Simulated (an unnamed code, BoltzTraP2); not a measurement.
## CuI: band edges, effective masses and transport

How do electrons and holes move in CuI? Find the band edges, their curvature and the transport coefficients against doping.

Program: the unnamed code. Level of theory: DFT LDA, scalar-relativistic, plane waves, PAW. Results are calculated unless marked as measured.

## 1. The structure

The structure is orthorhombic, space group Cmcm (No. 63). Conventional cell: a = 7.466 Å, b = 7.422 Å, c = 4.307 Å, α = 90.00°, β = 90.00°, γ = 90.00°. Cu has 2 Cu at 2.46 Å and 3 I at 2.58 to 2.59 Å nearest. Nearest to I lie 3 Cu at 2.58 to 2.59 Å. Farther neighbours and most contacts between anions are not listed.

Coordinates:

```cif
data_structure
_symmetry_space_group_name_H-M 'P 1'
_symmetry_Int_Tables_number 1
_cell_length_a 5.2639
_cell_length_b 5.2639
_cell_length_c 4.3070
_cell_angle_alpha 90.000
_cell_angle_beta 90.000
_cell_angle_gamma 89.660
_cell_volume 119.34
loop_
_atom_site_label
_atom_site_type_symbol
_atom_site_fract_x
_atom_site_fract_y
_atom_site_fract_z
_atom_site_occupancy
Cu1 Cu 0.42044 0.57956 0.75000 1
Cu2 Cu 0.57956 0.42044 0.25000 1
I3 I 0.77004 0.22996 0.75000 1
I4 I 0.22996 0.77004 0.25000 1
```

## 2. A first look on a coarse mesh

A cheap first run: it tells metal from semiconductor and sets the mesh and the occupations of what follows.

input.yaml reads:

```yaml
crystal:
  lattice:
    - [3.733168, -3.711086, 0.0]
    - [3.733168, 3.711086, 0.0]
    - [0.0, 0.0, 4.306998]
  atoms:
    - { symbol: Cu, position: [0.420439, 0.579561, 0.75] }
    - { symbol: Cu, position: [0.579561, 0.420439, 0.25] }
    - { symbol: I, position: [0.770043, 0.229957, 0.75] }
    - { symbol: I, position: [0.229957, 0.770043, 0.25] }
kpoints:
  mp_grid: { grid: [4, 4, 4] }
hamiltonian:
  xc: lda
scf:
  occupations: { method: gaussian, width: 0.1 }
output:
  forces: true
  stress: true
  eigenvalues: true
```

The run is started by

```sh
$ dft run input.yaml --threads 2 --pin off --max-ram 5120MiB --backend cpu --events-out ev --progress --plain --runs-dir out
```

Numbers of over 12 decimals in the logs are rounded to 6 here.

Log:

```text
Engine: dft, x86_64-unknown-linux-gnu
Pseudopotentials: kind: paw
Pseudopotential: Cu, paw, valence charge 19, recommended cutoff 420 eV (normal), Cu.paw
Pseudopotential: I, paw, valence charge 17, recommended cutoff 420 eV (normal), I.paw
Functional definition: SPW92
  exchange = slater_x
  correlation = pw_c
Crystal: 4 atoms, lattice volume = 119.339 Å³
Basis set: ecut = 420 eV, 2319 PW (Γ)
Bands: 44, of which v1, the nominal top of the filled ones, is band 36 counted from 1 (35 counted from 0)
Symmetry: 8 space group operations
Space group: Cmcm (ITA 63), of the structure as read, at distance tolerance 4.9e-5 Å
k-points: 21 of 64
Non-local potential: Cu, projectors of the file, l = 0: 3, l = 1: 2, l = 2: 3, l = 3: 1
Non-local potential: I, projectors of the file, l = 0: 2, l = 1: 2, l = 2: 2, l = 3: 2
PAW form: soft (Blöchl's): semilocal exchange-correlation on the pseudo side does not see the compensation charge
PAW frozen core: Cu, regenerated for the run's functional, and the local potential with it (the file was generated under x = pbe(κ = 0.804, μ = 0.219515), c = pbe(β = 0.066725))
PAW frozen core: I, regenerated for the run's functional, and the local potential with it (the file was generated under x = pbe(κ = 0.804, μ = 0.219515), c = pbe(β = 0.066725))
PAW one-centre angular grid: Cu, 590 points (default); XC on 64 Gauss nodes
PAW one-centre angular grid: I, 590 points (default); XC on 64 Gauss nodes
Initial density: superposition of atomic densities (neutral atoms: chi_scale 0, normalization atom), corrected by the library's trained network
Initial wavefunctions: pseudopotential atomic-orbital guess
Functional: x = slater, c = lda
SCF iter   1: F=—  HF=-27823.121714 eV  |F-HF|=—  |Δ(HF+E_count)|=         —  Δρ=9.63e-3  dr2=5.06e-2  ethr=1.77e-3  ⟨swp⟩=8.3  Hψ=4167  notcnv=0  defer=2
preconditioner: auto → Resta (q_TF=auto, 2.508 Å⁻¹)  ε∞=6.2  [insulator: Δε(μ)=0.790 eV  Ē_g=8.908 eV  σ=0.100 eV  W_gap=1.00  n_scr=30 (ndim 8)  ℏωp=20.4 eV  f_vac=0.190  D(μ)=0.00/eV (n_scr^D=0)  ε∞_Penn≈6.2]
SCF iter   2: F=—  HF=-27823.118797 eV  |F-HF|=—  |Δ(HF+E_count)|=   2.92e-3  Δρ=6.22e-3  dr2=3.69e-2  ethr=7.02e-5  ⟨swp⟩=2.0  Hψ=1953  notcnv=0  defer=60
SCF iter   3: F=—  HF=-27823.108917 eV  |F-HF|=—  |Δ(HF+E_count)|=   9.88e-3  Δρ=2.41e-3  dr2=4.74e-3  ethr=5.12e-5  ⟨swp⟩=2.0  Hψ=1247  notcnv=0  defer=40
automatic band count: iteration 3 solves 43 bands in place of 44: the levels show a gap, and the empty bands left out lie too high to hold charge; the band table lists the bands solved (type scf.n_extra_bands for more)
SCF iter   4: F=—  HF=-27823.108112 eV  |F-HF|=—  |Δ(HF+E_count)|=   8.05e-4  Δρ=3.82e-4  dr2=1.96e-4  ethr=6.59e-6  ⟨swp⟩=2.0  Hψ=1181  notcnv=0  defer=40
SCF iter   5: F=—  HF=-27823.108097 eV  |F-HF|=—  |Δ(HF+E_count)|=   1.50e-5  Δρ=1.64e-4  dr2=5.73e-5  ethr=2.72e-7  ⟨swp⟩=2.0  Hψ=1155  notcnv=0  defer=40
SCF iter   6: F=—  HF=-27823.108110 eV  |F-HF|=—  |Δ(HF+E_count)|=   1.28e-5  Δρ=8.12e-5  dr2=6.97e-6  ethr=7.96e-8  ⟨swp⟩=2.1  Hψ=1165  notcnv=0  defer=40
SCF iter   7: F=—  HF=-27823.108110 eV  |F-HF|=—  |Δ(HF+E_count)|=   4.01e-7  Δρ=1.58e-5  dr2=4.58e-7  ethr=9.68e-9  ⟨swp⟩=2.0  Hψ=1235  notcnv=0  defer=40
SCF iter   8: F=—  HF=-27823.108110 eV  |F-HF|=—  |Δ(HF+E_count)|=   1.81e-9  Δρ=1.31e-5  dr2=1.45e-7  ethr=1.39e-10  ⟨swp⟩=10.1  Hψ=4148  notcnv=0
SCF iter   9: F=-27823.108110 eV  HF=-27823.108110 eV  |F-HF|=6.29e-10  |Δ(HF+E_count)|=   1.89e-8  Δρ=2.47e-6  dr2=4.41e-9  ethr=1.39e-10  ⟨swp⟩=4.5  Hψ=2908  notcnv=0
SCF 1 converged in 9 iterations: F = -27823.108110 eV  dr2 = 4.41e-9
  greatest PAW one-centre occupation: 1.000 electrons in one spin orbital (limit 2), on the Cu atom at site 1 (counted from 0), in its partial waves of l = 0
SCF converged after 9 iterations
Free energy (F): -27823.108110 eV
Harris-Foulkes:  -27823.108110 eV  (|F-HF|=6.29e-10)
Internal energy: -27823.108110 eV  (E = F + TS)
E sigma→0 (E₀):  -27823.108110 eV
Fermi energy:    7.391672 eV
--- Per-component energies (eV) ---
  E_band       = -1825.261075
  E_kinetic    = 981.416421
  E_local      = -16921.263366  (includes V_loc(G=0)·N_el)
  E_nonlocal   = 638.948227
  E_hartree    = 7868.925817
  E_xc         = -428.560222
  E_vxc        = -482.938261  (∫ρ·V_xc dr)
  E_paw        = -12525.885010  (= ΣΔE_a)
  E_vpaw       = -1779.267532  (= ΣTr[D̂ρ^β])
  E_aug_tail   = 0.000585  (compensation charges beyond the density's cutoff)
  E_ewald      = -7439.152312
  E_core_change = 2.461750  (= ΣΔE_core)
  E_smearing   = -0.000000  (= −TS)
  E_closure    = -0.000000  (closes the sum)
  Σ components = -27823.108110   (vs F -27823.108110, Δ=0.00e0)
--- Forces (eV/Å), atoms counted from 1 ---
  atom   1  Cu     0.00000000    -0.05440980     0.00000000
  atom   2  Cu     0.00000000     0.05440980    -0.00000000
  atom   3  I      0.00000000     0.37862116     0.00000000
  atom   4  I      0.00000000    -0.37862116    -0.00000000
  max |Σ_I F_I| component: 5.55e-17 eV/Å
--- Stress (GPa, compression-positive) ---
       -1.194103       0.000000      -0.000000
        0.000000      -3.583759      -0.000000
       -0.000000      -0.000000      -4.208764
  P = ⅓ Tr σ = -2.9955 GPa (-29.955 kbar)
--- Band table (eV; the first three rows and the last of 21) ---
  k-point 0: bands = [... 32 lower, 5.1240, 5.4621, 6.0199, 6.9629, 7.8204, 8.5997, 9.3105, 11.5550, ... 3 higher]
  k-point 1: bands = [... 32 lower, 5.4078, 5.5610, 5.6465, 5.8505, 9.0646, 9.1044, 10.6152, 12.3243, ... 3 higher]
  k-point 2: bands = [... 32 lower, 5.1022, 5.1022, 5.3764, 5.3764, 10.5536, 10.5536, 10.6859, 10.6859, ... 3 higher]
  k-point 20: bands = [... 32 lower, 5.1229, 5.1229, 5.3293, 5.3293, 10.8884, 10.8884, 11.4358, 11.4358, ... 3 higher]
```

The job ended after 1.1 s (2 threads of AMD EPYC 9R45, shared host; peak memory 0.47 GiB; 2 s of CPU time).

The column dr2 measures how far the density is from self-consistency, as an energy; F and HF (Harris–Foulkes) agree once it is small.

A gap read on the k-mesh alone can miss the band edges.

Numbers from this step:

```yaml
free_energy: -27823.1081 eV
pressure: -2.996 GPa
energy_per_atom: -6955.7770 eV
volume_per_atom: 29.83 Å³
vbm_k: 0, 0, 0
cbm_k: 0, 0, 0
gap_on_the_ground_state_mesh: 0.8575 eV
direct_gap_on_the_ground_state_mesh: 0.8575 eV
```

Force by atom:

| atom | x (eV/Å) | y (eV/Å) | z (eV/Å) | size |
| --- | --- | --- | --- | --- |
| Cu1 | 0.000 | -0.054 | 0.000 | 0.054 |
| Cu2 | 0.000 | 0.054 | 0.000 | 0.054 |
| I3 | 0.000 | 0.379 | 0.000 | 0.379 |
| I4 | 0.000 | -0.379 | 0.000 | 0.379 |

The cell starts stretched (-3.0 GPa), and the mesh shows a gap of 0.86 eV.

## 3. Relaxation

Gaps and masses hang on the geometry, which is therefore relaxed at this level first.

input.yaml, the sections that differ from step 2:

```yaml
kpoints:
  mp_grid: { grid: [6, 6, 6] }
scf:
  occupations: { method: gaussian, width: 0.02 }
output:
  forces: true
  stress: true
  eigenvalues: true
  write_density: true
  write_potential: true
  elf: true
  volumetric_format: npy
relax:
  adjacent_minimum: "off"
  f_tol: 0.005
  max_steps: 80
  cell: { stress_tol: 0.05 }
# crystal, hamiltonian: as in step 2
```

Log:

```text
[...]
Crystal: 4 atoms, lattice volume = 119.339 Å³
Basis set: ecut = 420 eV, 2319 PW (Γ)
Bands: 44, of which v1, the nominal top of the filled ones, is band 36 counted from 1 (35 counted from 0)
Symmetry: 8 space group operations
[...]
k-points: 52 of 216
[...]
SCF iter   1: F=—  HF=-27823.136940 eV  |F-HF|=—  |Δ(HF+E_count)|=         —  Δρ=9.75e-3  dr2=5.21e-2  ethr=1.77e-3  ⟨swp⟩=8.2  Hψ=10178  notcnv=0  defer=3
[...]
SCF iter   9: F=-27823.122899 eV  HF=-27823.122899 eV  |F-HF|=9.20e-10  |Δ(HF+E_count)|=   1.28e-8  Δρ=2.37e-6  dr2=4.25e-9  ethr=1.39e-10  ⟨swp⟩=8.6  Hψ=13469  notcnv=0
SCF 1 converged in 9 iterations: F = -27823.122899 eV  dr2 = 4.25e-9
[...]
relax step   1: F+E_penalty+E_count = -27823.12289903 eV  Δ(F+E_penalty+E_count) = +0.000e0 eV  max|allowed force component| = 3.900e-1 eV/Å  Δτ_max = 0.0000 Å  P = -3.043 GPa  Ω = 119.339 Å³  (9 SCF iters, dr2 threshold 1.00e-7 eV, accepted)
Crystal: 4 atoms, lattice volume = 107.800 Å³
Basis set: ecut = 420 eV, 2077 PW (Γ)
[...]
iter 1 solved again at ethr=8.51e-5 eV; its pass at ethr=3.10e-3 eV (dr2=6.13e-2 eV) is discarded
[...]
SCF iter   7: F=-27823.236988 eV  HF=-27823.236988 eV  |F-HF|=9.28e-8  |Δ(HF+E_count)|=   7.99e-7  Δρ=1.60e-5  dr2=2.21e-7  ethr=5.56e-10  ⟨swp⟩=12.5  Hψ=18268  notcnv=0
SCF 2 converged in 7 iterations: F = -27823.236988 eV  dr2 = 2.21e-7
  Residual-converged pass: ⟨swp⟩=1.0  Hψ=2497  notcnv=0  max |occ|·‖R‖ = 7.0e-9 eV (tolerance 1.0e-8 eV)  dr2=2.21e-7  dr2_onsite=4.49e-8  max |Δocc| = 4.9e-216
relax step   2: F+E_penalty+E_count = -27823.23698808 eV  Δ(F+E_penalty+E_count) = -1.141e-1 eV  max|allowed force component| = 8.814e-2 eV/Å  Δτ_max = 0.0501 Å  P = -0.403 GPa  Ω = 107.800 Å³  energy of the carried Pulay correction = +3.333e-3 eV  (7 SCF iters, dr2 threshold 4.00e-7 eV, accepted)
Crystal: 4 atoms, lattice volume = 98.945 Å³
Basis set: ecut = 420 eV, 1921 PW (Γ)
[...]
SCF iter   8: F=-27823.248849 eV  HF=-27823.248849 eV  |F-HF|=1.39e-9  |Δ(HF+E_count)|=   9.11e-8  Δρ=4.69e-6  dr2=1.39e-8  ethr=5.56e-10  ⟨swp⟩=9.9  Hψ=15732  notcnv=0
SCF 3 converged in 8 iterations: F = -27823.248849 eV  dr2 = 1.39e-8
relax step   3: F+E_penalty+E_count = -27823.24884918 eV  Δ(F+E_penalty+E_count) = -1.186e-2 eV  max|allowed force component| = 5.387e-2 eV/Å  Δτ_max = 0.0844 Å  P = +0.921 GPa  Ω = 98.945 Å³  energy of the carried Pulay correction = +6.130e-3 eV  (8 SCF iters, dr2 threshold 4.00e-7 eV, accepted)
[...]
relax step   4: F+E_penalty+E_count = -27823.26290436 eV  Δ(F+E_penalty+E_count) = -1.406e-2 eV  max|allowed force component| = 1.158e-1 eV/Å  Δτ_max = 0.0523 Å  P = +0.616 GPa  Ω = 99.173 Å³  energy of the carried Pulay correction = +6.055e-3 eV  (7 SCF iters, dr2 threshold 4.00e-7 eV, accepted)
[...]
relax step   5: F+E_penalty+E_count = -27823.26610825 eV  Δ(F+E_penalty+E_count) = -3.204e-3 eV  max|allowed force component| = 9.795e-3 eV/Å  Δτ_max = 0.0101 Å  P = -0.144 GPa  Ω = 100.420 Å³  energy of the carried Pulay correction = +5.648e-3 eV  (6 SCF iters, dr2 threshold 4.00e-7 eV, accepted)
[...]
relax step   6: F+E_penalty+E_count = -27823.26797169 eV  Δ(F+E_penalty+E_count) = -1.863e-3 eV  max|allowed force component| = 3.030e-2 eV/Å  Δτ_max = 0.0064 Å  P = +0.054 GPa  Ω = 98.874 Å³  energy of the carried Pulay correction = +6.153e-3 eV  (6 SCF iters, dr2 threshold 1.42e-7 eV, accepted)
[...]
relax step   7: F+E_penalty+E_count = -27823.26821689 eV  Δ(F+E_penalty+E_count) = -2.452e-4 eV  max|allowed force component| = 1.169e-3 eV/Å  Δτ_max = 0.0040 Å  P = +0.002 GPa  Ω = 98.599 Å³  energy of the carried Pulay correction = +6.244e-3 eV  (6 SCF iters, dr2 threshold 6.47e-8 eV, accepted)
[...]
SCF iter   7: F=-27823.263164 eV  HF=-27823.263164 eV  |F-HF|=7.28e-12  |Δ(HF+E_count)|=  4.62e-10  Δρ=1.65e-7  dr2=2.32e-11  ethr=1.00e-12  ⟨swp⟩=7.6  Hψ=11679  notcnv=0
SCF 8 converged in 7 iterations: F = -27823.263164 eV  dr2 = 2.32e-11
relax step   8: F+E_penalty+E_count = -27823.26316377 eV  Δ(F+E_penalty+E_count) = +5.053e-3 eV  max|allowed force component| = 1.300e-3 eV/Å  Δτ_max = 0.0000 Å  P = -0.017 GPa  Ω = 98.599 Å³  stress off target by 4.36e-2 GPa  SCF on the basis re-selected at this cell (its energy is not comparable with the rows above)  (7 SCF iters)
basis re-selected at this cell: Δ(F+E_penalty+E_count) = +5.053e-3 eV, ΔP = -0.019 GPa vs the last step (what re-selecting the basis moved, of the pressure what is left beyond the Pulay correction that the steps carried, after the strain that the cell walked since its last selection, with what the two solves' SCF thresholds leave and, on support functions, any second-order correction that the steps lacked; it is no m [...]
SCF converged after 7 iterations
Free energy (F): -27823.263164 eV
[...]
Internal energy: -27823.263164 eV  (E = F + TS)
E sigma→0 (E₀):  -27823.263164 eV
Fermi energy:    10.138959 eV
[...]
--- Forces (eV/Å), atoms counted from 1 ---
  atom   1  Cu    -0.00000000     0.00130004     0.00000000
  atom   2  Cu     0.00000000    -0.00130004    -0.00000000
  atom   3  I      0.00000000    -0.00084826     0.00000000
  atom   4  I     -0.00000000     0.00084826    -0.00000000
  max |Σ_I F_I| component: 2.17e-19 eV/Å
--- Stress (GPa, compression-positive) ---
       -0.043596       0.000000      -0.000000
        0.000000      -0.011528       0.000000
       -0.000000       0.000000       0.003946
  P = ⅓ Tr σ = -0.0171 GPa (-0.171 kbar)
--- Band table (eV; the first three rows and the last of 52) ---
  k-point 0: bands = [... 32 lower, 7.9712, 8.0033, 8.5245, 9.7300, 10.5480, 10.9422, 11.6848, 14.3016, ... 4 higher]
  k-point 1: bands = [... 32 lower, 7.9423, 8.0961, 8.4798, 8.8950, 11.2422, 11.3461, 12.4214, 14.6761, ... 4 higher]
  k-point 2: bands = [... 32 lower, 7.8645, 7.8893, 7.9973, 8.0053, 12.0952, 12.4803, 13.5587, 14.9743, ... 4 higher]
  k-point 51: bands = [... 32 lower, 7.5613, 7.5613, 7.7834, 7.7834, 14.0103, 14.0103, 15.0159, 15.0159, ... 4 higher]
--- Relaxed structure (7 steps of the walk, 7 accepted, 1 SCFs on fresh bases) ---
  F+E_penalty+E_count = -27823.26316377 eV   max|allowed force component| = 1.300e-3 eV/Å   (the final SCF, on the basis selected at the relaxed cell)
  cell:  # Å, volume = 98.5989 Å³
    - [3.338104, -3.471417, 1.582152115645895e-17]
    - [3.338104, 3.471417, -1.5821521156458918e-17]
    - [0, -1.8362080527863356e-17, 4.254370]
  atoms:
    - { symbol: Cu, position: [0.414924, 0.585076, 0.750000] }
    - { symbol: Cu, position: [0.585076, 0.414924, 0.25] }
    - { symbol: I, position: [0.783877, 0.216123, 0.750000] }
    - { symbol: I, position: [0.216123, 0.783877, 0.25] }
```

Wall time 19 s (2 threads); peak memory 0.6 GiB.

Relaxation path:

| step | energy less that of the first step (eV) | largest force component (eV/Å) | pressure (GPa) | volume (Å³) |
| --- | --- | --- | --- | --- |
| 1 | 0.0000 | 0.3900 | -3.04 | 119.34 |
| 2 | -0.1141 | 0.0881 | -0.40 | 107.80 |
| 3 | -0.1259 | 0.0539 | 0.92 | 98.94 |
| 4 | -0.1400 | 0.1158 | 0.62 | 99.17 |
| 5 | -0.1432 | 0.0098 | -0.14 | 100.42 |
| 6 | -0.1451 | 0.0303 | 0.05 | 98.87 |
| 7 | -0.1453 | 0.0012 | 0.00 | 98.60 |
| 8* | -0.1403 | 0.0013 | -0.02 | 98.60 |

Relaxation steps marked * repeat the geometry before them on a plane-wave basis chosen anew for their cell, so energy and pressure can jump there.

Forces are held to the 8 operations that the run works with; a distortion that breaks them can't arise in this run.

| conventional cell, symmetrised | before | after | change |
| --- | --- | --- | --- |
| a (Å) | 7.466 | 6.676 | -10.6 % |
| b (Å) | 7.422 | 6.943 | -6.5 % |
| c (Å) | 4.307 | 4.254 | -1.2 % |
| volume (Å³/atom) | 29.83 | 24.65 | -17.4 % |

The atoms that moved most (Å, as changes of fractional coordinates times the final cell):

| atom | dx | dy | dz | length |
| --- | --- | --- | --- | --- |
| I3 | 0.000 | -0.096 | 0.000 | 0.096 |
| I4 | 0.000 | 0.096 | 0.000 | 0.096 |
| Cu1 | 0.000 | 0.038 | 0.000 | 0.038 |
| Cu2 | 0.000 | -0.038 | 0.000 | 0.038 |

Final coordinates:

```cif
data_structure
_symmetry_space_group_name_H-M 'P 1'
_symmetry_Int_Tables_number 1
_cell_length_a 4.8160
_cell_length_b 4.8160
_cell_length_c 4.2544
_cell_angle_alpha 90.000
_cell_angle_beta 90.000
_cell_angle_gamma 92.243
_cell_volume 98.60
loop_
_atom_site_label
_atom_site_type_symbol
_atom_site_fract_x
_atom_site_fract_y
_atom_site_fract_z
_atom_site_occupancy
Cu1 Cu 0.41492 0.58508 0.75000 1
Cu2 Cu 0.58508 0.41492 0.25000 1
I3 I 0.78388 0.21612 0.75000 1
I4 I 0.21612 0.78388 0.25000 1
```

Numbers from this step:

* free energy: -27823.2632 eV
* pressure: -0.01706 GPa
* energy per atom: -6955.8158 eV
* volume per atom: 24.65 Å³
* gap on the ground-state mesh: 0.8180 eV
* direct gap on the ground-state mesh: 0.8180 eV

Valence density in the ab plane of the cell as run, not the conventional one, at fractional z = 0.250, with atoms of Cu and I within 0.2 Å of it. It is the smooth field of the valence electrons, not physical close to the nuclei.

Ten steps, logarithmic in the rise over the least value, from '0' (0 e/Å³) to '9' (43 e/Å³), each cell a mean:
```
11232110000000
13565210000000
24776310000000
24676210000000
12443210000000
01221112220000
00011125752000
00000148983100
00000148973100
00000024541000
00000001210000
00000000000000
00000000000000
00111000000000
```
Columns run along a (4.8 Å), rows up along b (4.8 Å). Atoms in or near the plane, at fractional coordinates: Cu at (0.59, 0.41), I at (0.22, 0.78).

ELF in the ab plane of the cell as run, not the conventional one, at fractional z = 0.250, with atoms of Cu and I within 0.2 Å of it. It is the smooth field of the valence electrons, not physical close to the nuclei.

Ten even steps from '0' (0.02) to '9' (0.80), each cell a mean:
```
88878885100015
87535786200038
86343676200159
86323675210149
98656653111038
98776531221115
57775323432111
13442126962110
00111126952110
00001123322110
00000111211110
01232111111100
15787420000000
68999962000001
```
Columns run along a (4.8 Å), rows up along b (4.8 Å). Atoms in or near the plane, at fractional coordinates: Cu at (0.59, 0.41), I at (0.22, 0.78).

Electrostatic potential energy in the ab plane of the cell as run, not the conventional one, at fractional z = 0.250, with atoms of Cu and I within 0.2 Å of it. With pseudopotentials it is smooth inside the atoms' cores, unlike the true potential.

Ten even steps from '0' (-40 eV) to '9' (14 eV), each cell a mean:
```
86555789999999
75787579999999
66998579999999
66997579999999
75665689999999
97666886568999
99888862026899
99999830004899
99999830004899
99999962137999
99999987779999
99999999999999
99999999999999
98878999999999
```
Columns run along a (4.8 Å; values clipped at the 3rd and 97th percentile), rows up along b (4.8 Å). Atoms in or near the plane, at fractional coordinates: Cu at (0.59, 0.41), I at (0.22, 0.78).

## 4. Relaxation

This relaxation starts from the cell in which the run before ended, with a plane-wave basis chosen for that cell.

input.yaml, the sections that differ from step 3:

```yaml
crystal:
  lattice:
    - [3.338104249, -3.4714174009, 0.0]
    - [3.338104249, 3.4714174009, 0.0]
    - [0.0, 0.0, 4.2543698302]
  atoms:
    - { symbol: Cu, position: [0.4149238184, 0.5850761816, 0.75] }
    - { symbol: Cu, position: [0.5850761816, 0.4149238184, 0.25] }
    - { symbol: I, position: [0.7838772079, 0.2161227921, 0.75] }
    - { symbol: I, position: [0.2161227921, 0.7838772079, 0.25] }
# kpoints, hamiltonian, scf, output, relax: as in step 3
```

Log:

```text
[...]
Crystal: 4 atoms, lattice volume = 98.599 Å³
Basis set: ecut = 420 eV, 1919 PW (Γ)
Bands: 44, of which v1, the nominal top of the filled ones, is band 36 counted from 1 (35 counted from 0)
Symmetry: 8 space group operations
[...]
k-points: 52 of 216
[...]
cell:  # Å, volume = 98.5989 Å³
    - [3.338104249, -3.4714174009, 0.0]
    - [3.338104249, 3.4714174009, 0.0]
    - [0.0, 0.0, 4.2543698302]
  atoms:
    - { symbol: Cu, position: [0.414924, 0.5850761816, 0.75] }
    - { symbol: Cu, position: [0.5850761816, 0.414924, 0.250000] }
    - { symbol: I, position: [0.7838772079, 0.216123, 0.75] }
    - { symbol: I, position: [0.216123, 0.7838772079, 0.250000] }
[key lines of the parts left out:]
SCF converged after 6 iterations
Free energy (F): -27823.263164 eV
Fermi energy:    10.138958 eV
P = ⅓ Tr σ = -0.0171 GPa (-0.171 kbar)
```

The job ended after 4.1 s (2 threads; peak memory 0.55 GiB).

Little changed from the start: no atom moved by 0.005 Å and no cell edge by 0.1 %.

[end of part 1 of 3]

[Launcher and loader lines and one remark on files are left out of these logs.]

[Logs are printed without paths, hosts, clocks, repeated set-up lines and the standing remarks that a program may print on its own settings, such as how far it seeks lower states.]

[Hosts, paths, dates, database ids (printed as entryN), source tags and the programs' standing remarks are cut or masked in the printed files.]
